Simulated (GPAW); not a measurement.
Computed results, one entry a study.

### Quasiparticle gap of NaCuO2 (C2/m) in GPAW

It takes space group C2/m (No. 12, monoclinic). The conventional cell has a = 6.354 Å, b = 2.748 Å, c = 6.104 Å, α = 90.00°, β = 120.76°, γ = 90.00°. Na has 6 O at 2.31 to 2.39 Å nearest. Nearest to Cu lie 4 O at 1.85 Å. Nearest to O lie 2 Cu at 1.85 Å and 3 Na at 2.31 to 2.39 Å. Farther neighbours and most contacts between anions are not listed.

* method: DFT, LDA, plane waves, PAW (and 1 further level or step)
* program: GPAW 26.7.0
* settings of one run: cutoff 600 eV, GPAW PAW setups 1.2.1 data release, 4×4×2 k-mesh, nbands 64
* cost: 4 runs, 62 s in all on 4 MPI ranks of Intel Xeon Platinum 8488C (Sapphire Rapids), shared host (the runs of this entry)
* notes: The cell and positions come from the Crystallography Open Database and are kept as given unless a step says otherwise. Limits: no spin polarisation. Only 3 of the mesh’s irreducible points were corrected, so a valley elsewhere could overtake. Bands and cutoff are finite, so the gap is not at the basis limit. The miss can reach some tenths of an eV and take either sign; the mesh is an error of its own. The 4×4×2 mesh is coarse for this cell, which bears on the long-range parts of exchange and screening.
* LDA gap: 0.31 eV, indirect
* G0W0 gap on the mesh: 2.34 eV
* G0W0 gap over the zone (rigid shift): 2.13 eV
* GW settings: 4×4×2 mesh, 54 bands, screening to 65 eV, Godby-Needs plasmon pole
* known limits: not at the basis limit; d shell near the gap, gap tends to lie low; coarse k mesh

G0W0 moves the gap on the mesh from 0.52 eV to 2.34 eV (+1.82 eV), with Z of 0.73 and 0.74 at the edges. The mesh misses the band edges by 0.21 eV in all; a rigid shift gives 2.13 eV for the zone.

[Runs of the session that timed out or met a known fault of the program may be left out.]

[Hosts, paths, dates, database ids (printed as entryN), source tags and the programs' standing remarks are cut or masked in the printed files.]
